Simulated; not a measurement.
# GaFe3: parallel and opposed starts, part 2 of 2

Aim: find out whether GaFe3 carries moments, and which collinear order costs least.

Plane-wave spin-polarised DFT; first run at PBEsol; each input names its own settings.

So far, largest site moment (μB): step 2 (order 1, typed as ferro +++) 2.44; step 3 (start moments [0.0, 2.8, -2.8, -2.8] μB, initial order ferri +--) 2.44.

## 4. Start 3: antiferro q=(0,1/2,1/2) +−+−−+

Level of this step: PBEsol; plane-wave spin-polarised DFT, collinear, PAW, self-consistent single point; PAW set soft_1.

Wavevectors q are in fractions of the reciprocal vectors of the first cell as typed.

This order needs a doubled cell of 8 atoms.

The input, input.yaml:

```yaml
crystal:
  lattice:
    - [0.0, 2.891594, 2.891594]
    - [5.783188, 0.0, 5.783188]
    - [5.783188, 2.891594, 2.891594]
  atoms:
    - { symbol: Ga, position: [0.0, 0.0, 0.0] }
    - { symbol: Ga, position: [0.0, 0.5, 0.0] }
    - { symbol: Fe, position: [0.5, 0.0, 0.5], spin: 2.8 }
    - { symbol: Fe, position: [0.5, 0.5, 0.5], spin: -2.8 }
    - { symbol: Fe, position: [0.75, 0.0, 0.75], spin: 2.8 }
    - { symbol: Fe, position: [0.75, 0.5, 0.75], spin: -2.8 }
    - { symbol: Fe, position: [0.25, 0.0, 0.25], spin: -2.8 }
    - { symbol: Fe, position: [0.25, 0.5, 0.25], spin: 2.8 }
magnetization:
  spin_polarized: true
kpoints:
  mp_grid: { grid: [12, 6, 12] }
hamiltonian:
  xc: pbesol
  pseudopotentials: { kind: paw, paw: { folder: soft_1 }, xc_functional: pbe }
scf:
  occupations: { method: fermi_dirac, width: 0.1 }
  lower_state_search: "off"
checkpoint:
  write: ground.run
  compress: false
  write_wavefunctions: false
  write_every: 100000
```

On the command line:

```console
$ dft run input.yaml --threads 4 --pin off --max-ram 8192MiB --backend cpu --events-out ev --progress --plain --runs-dir out
```

Numbers of over 12 decimals in the logs are rounded to 6 here.

What it wrote:

```text
[...]
Per-site moments (μB) at R_I (Å): [(-0.00257157, 1.032980), (0.00257157, 1.032980), (2.326371, 1.032980), (-2.326371, 1.032980), (1.894678, 1.032980), (-1.894678, 1.032980), (-1.894678, 1.032980), (1.894678, 1.032980)]
Free energy (F): -34179.859831 eV
[...]
Internal energy: -34179.575441 eV  (E = F + TS)
E sigma→0 (E₀):  -34179.717636 eV
Entropy (-TS):   -0.284390 eV (-35.549 meV/atom)
Fermi energy:    17.015427 eV
[...]
[key lines of the parts left out:]
SCF converged after 22 iterations
Magnetization: 0.0000 μB (61.0000 up, 61.0000 down)
```

Elapsed: 53 s, on 4 threads of Arm Neoverse V1, shared host; peak memory 1.1 GiB; 3.5 min of CPU time.

Site moment by atom:

| atom | site moment (μB) |
| --- | --- |
| Ga1 | 0.00 |
| Ga2 | 0.00 |
| Fe3 | 2.33 |
| Fe4 | -2.33 |
| Fe5 | 1.89 |
| Fe6 | -1.89 |
| Fe7 | -1.89 |
| Fe8 | 1.89 |

The run ends antiferromagnetic, with moments up to 2.33 μB, 65.8 meV an atom above the first run in free energy.

## 5. Run 4 (antiferro q=(0,0,1/2) +−+−−+)

The density is converged from the given moments; the state reached depends on that start.

This order needs a doubled cell of 8 atoms.

This run holds the same structure in another cell (b 8.179 → 4.089 Å, c 7.083 → 8.179 Å, α 30.0 → 60.0°, β 54.7 → 60.0°).

input.yaml, the sections that differ from step 4:

```yaml
crystal:
  lattice:
    - [0.0, 2.891594, 2.891594]
    - [2.891594, 0.0, 2.891594]
    - [5.783188, 5.783188, 0.0]
  atoms:
    - { symbol: Ga, position: [0.0, 0.0, 0.0] }
    - { symbol: Ga, position: [0.0, 0.0, 0.5] }
    - { symbol: Fe, position: [0.5, 0.5, 0.25], spin: 2.8 }
    - { symbol: Fe, position: [0.5, 0.5, 0.75], spin: -2.8 }
    - { symbol: Fe, position: [0.75, 0.75, 0.375], spin: 2.8 }
    - { symbol: Fe, position: [0.75, 0.75, 0.875], spin: -2.8 }
    - { symbol: Fe, position: [0.25, 0.25, 0.125], spin: -2.8 }
    - { symbol: Fe, position: [0.25, 0.25, 0.625], spin: 2.8 }
kpoints:
  mp_grid: { grid: [12, 12, 6] }
# magnetization, hamiltonian, scf, checkpoint: as in step 4
```

What it wrote:

```text
[...]
Crystal: 8 atoms, lattice volume = 96.710 Å³
Basis set: ecut = 420 eV, 1901 PW (Γ)
Bands: 84, of which v1, the nominal top of the filled ones, is band 61 counted from 1 (60 counted from 0)
Symmetry: 6 space group operations
[...]
k-points: 98 of 864 (time reversal used)
[...]
Starting moments: Σ|m| = 16.8 μB on 6 of 8 sites
[...]
Per-site moments (μB) at R_I (Å): [(0.016331, 1.032980), (-0.016331, 1.032980), (2.356835, 1.032980), (-2.356835, 1.032980), (1.814466, 1.032980), (-1.814466, 1.032980), (-1.712820, 1.032980), (1.712820, 1.032980)]
Free energy (F): -34179.792604 eV
[...]
Internal energy: -34179.503969 eV  (E = F + TS)
E sigma→0 (E₀):  -34179.648287 eV
Entropy (-TS):   -0.288635 eV (-36.079 meV/atom)
Fermi energy:    16.983082 eV
[...]
[key lines of the parts left out:]
SCF converged after 26 iterations
Magnetization: 0.0000 μB (61.0000 up, 61.0000 down)
```

The job ended after 55 s (4 threads; peak memory 1.1 GiB; 3.6 min of CPU time).

The run ends antiferromagnetic, with moments up to 2.36 μB, 74.2 meV an atom above the first run in free energy.

## 6. Start 5: antiferro q=(0,1/2,1/2) +−+−+−

The density is converged from the given moments; the state reached depends on that start.

This order needs a doubled cell of 8 atoms.

input.yaml, the sections that differ from step 5:

```yaml
crystal:
  lattice:
    - [0.0, 2.891594, 2.891594]
    - [5.783188, 0.0, 5.783188]
    - [5.783188, 2.891594, 2.891594]
  atoms:
    - { symbol: Ga, position: [0.0, 0.0, 0.0] }
    - { symbol: Ga, position: [0.0, 0.5, 0.0] }
    - { symbol: Fe, position: [0.5, 0.0, 0.5], spin: 2.8 }
    - { symbol: Fe, position: [0.5, 0.5, 0.5], spin: -2.8 }
    - { symbol: Fe, position: [0.75, 0.0, 0.75], spin: 2.8 }
    - { symbol: Fe, position: [0.75, 0.5, 0.75], spin: -2.8 }
    - { symbol: Fe, position: [0.25, 0.0, 0.25], spin: 2.8 }
    - { symbol: Fe, position: [0.25, 0.5, 0.25], spin: -2.8 }
kpoints:
  mp_grid: { grid: [12, 6, 12] }
# magnetization, hamiltonian, scf, checkpoint: as in step 5
```

What it wrote:

```text
[...]
Crystal: 8 atoms, lattice volume = 96.710 Å³
Basis set: ecut = 420 eV, 1891 PW (Γ), FFT grids on a1, a2−a3, −a1+a3
Bands: 84, of which v1, the nominal top of the filled ones, is band 61 counted from 1 (60 counted from 0)
Symmetry: 8 space group operations
[...]
k-points: 172 of 864
[...]
Starting moments: Σ|m| = 16.8 μB on 6 of 8 sites
[...]
Per-site moments (μB) at R_I (Å): [(0.00332872, 1.032980), (-0.00332872, 1.032980), (2.411338, 1.032980), (-2.411338, 1.032980), (1.405671, 1.032980), (-1.405671, 1.032980), (1.405671, 1.032980), (-1.405671, 1.032980)]
Free energy (F): -34179.568525 eV
[...]
Internal energy: -34179.241784 eV  (E = F + TS)
E sigma→0 (E₀):  -34179.405155 eV
Entropy (-TS):   -0.326741 eV (-40.843 meV/atom)
Fermi energy:    16.905290 eV
[...]
[key lines of the parts left out:]
SCF converged after 26 iterations
Magnetization: 0.0000 μB (61.0000 up, 61.0000 down)
```

The job ended after 69 s (4 threads; peak memory 1.6 GiB).

The run ends antiferromagnetic, with moments up to 2.41 μB, 102 meV an atom above the first run in free energy.

## 7. Energies of the orders

Lowest of the starts tried; no proof of the ground state; «order kept» is no where a typed moment turned over or fell under 0.15 μB. Ranking, by row:

```
                   typed order        final state  order kept  energy over the lowest (meV an atom)  energy (meV a magnetic atom)  largest moment (μB)  net moment (μB a cell)  atoms
                     ferro +++      ferromagnetic         yes                                     0                             0                2.437                   6.313      4
                     ferri +--      ferromagnetic          no                                     0                             0                2.437                   6.313      4
antiferro q=(0,1/2,1/2) +-+--+  antiferromagnetic         yes                                 65.84                         87.79                2.326                       0      8
  antiferro q=(0,0,1/2) +-+--+  antiferromagnetic         yes                                 74.25                         98.99                2.357                       0      8
antiferro q=(0,1/2,1/2) +-+-+-  antiferromagnetic         yes                                 102.3                         136.3                2.411                       0      8
```

## 8. Against a Heisenberg model

Couplings from a run on the lowest state (constrained moments), for some of the shells:

```
 pair  distance (Å)  mean J (meV)  range within the shell (meV)
Fe–Fe          2.50          22.3                             0
Fe–Fe          2.89          6.93                             0
Fe–Fe          4.09        -0.359                          0.79
Fe–Fe          4.80         0.522                             0
Fe–Fe          5.01         -2.97                          0.75
Fe–Fe          5.78         -1.37                           3.4
Fe–Fe          6.30         0.720                             0
Fe–Fe          6.47      -0.00781                             0
```

With E = −Σ J e·e over ordered pairs, summed pair by pair out to 7.51 Å, the orders cost (meV a magnetic atom):

| typed order | self-consistent | from the couplings |
| --- | --- | --- |
| ferro +++ | 0.0 | 0.0 |
| antiferro q=(0,1/2,1/2) +-+--+ | 87.8 | 107.7 |
| antiferro q=(0,0,1/2) +-+--+ | 99.0 | 118.1 |
| antiferro q=(0,1/2,1/2) +-+-+- | 136.3 | 157.9 |

## 9. Results

| Item | Value |
| --- | --- |
| lowest state found | ferromagnetic (typed ferro +++) |
| largest site moment in that state | 2.44 μB |
| net moment a cell in that state | 6.31 μB |
| next state | antiferromagnetic, 87.8 meV a magnetic atom higher |

What this shows: Of the runs that finished, the ferromagnetic state from the start «ferro +++» lies lowest, with moments up to 2.44 μB, 88 meV a magnetic atom below the next, an antiferromagnetic state. 1 of 5 starts lost or turned typed moments, so their energies belong to the state reached, not the one typed. The couplings rank the orders as the self-consistent runs do; the largest miss is 21.5 meV, on an order at 136 meV.

What this leaves open: Only free energies at a smearing of 0.1 eV are compared; with states at the Fermi level the differences shift at zero width. Only the starts of this study were tried, which is no proof of the ground state: further patterns and wavevectors are not in the ranking. The cell is a computed entry of a database, at its computed volume; whether it is the phase that this substance takes at low temperature was not checked, so the results belong to this structure alone. The program's own search for lower states was off in the run that this rests on.

[Logs and program files are shortened in this print: banners, set-up blocks, solver, clock and traceback lines can be left out without a mark of their own.]

[Logs are printed without paths, hosts, clocks, repeated set-up lines and the standing remarks that a program may print on its own settings, such as how far it seeks lower states.]

[Hosts, paths, dates, database ids (printed as entryN), source tags and the programs' standing remarks are cut or masked in the printed files.]

[Where a cell is said to come from a database of computed structures, the database is the Materials Project.]
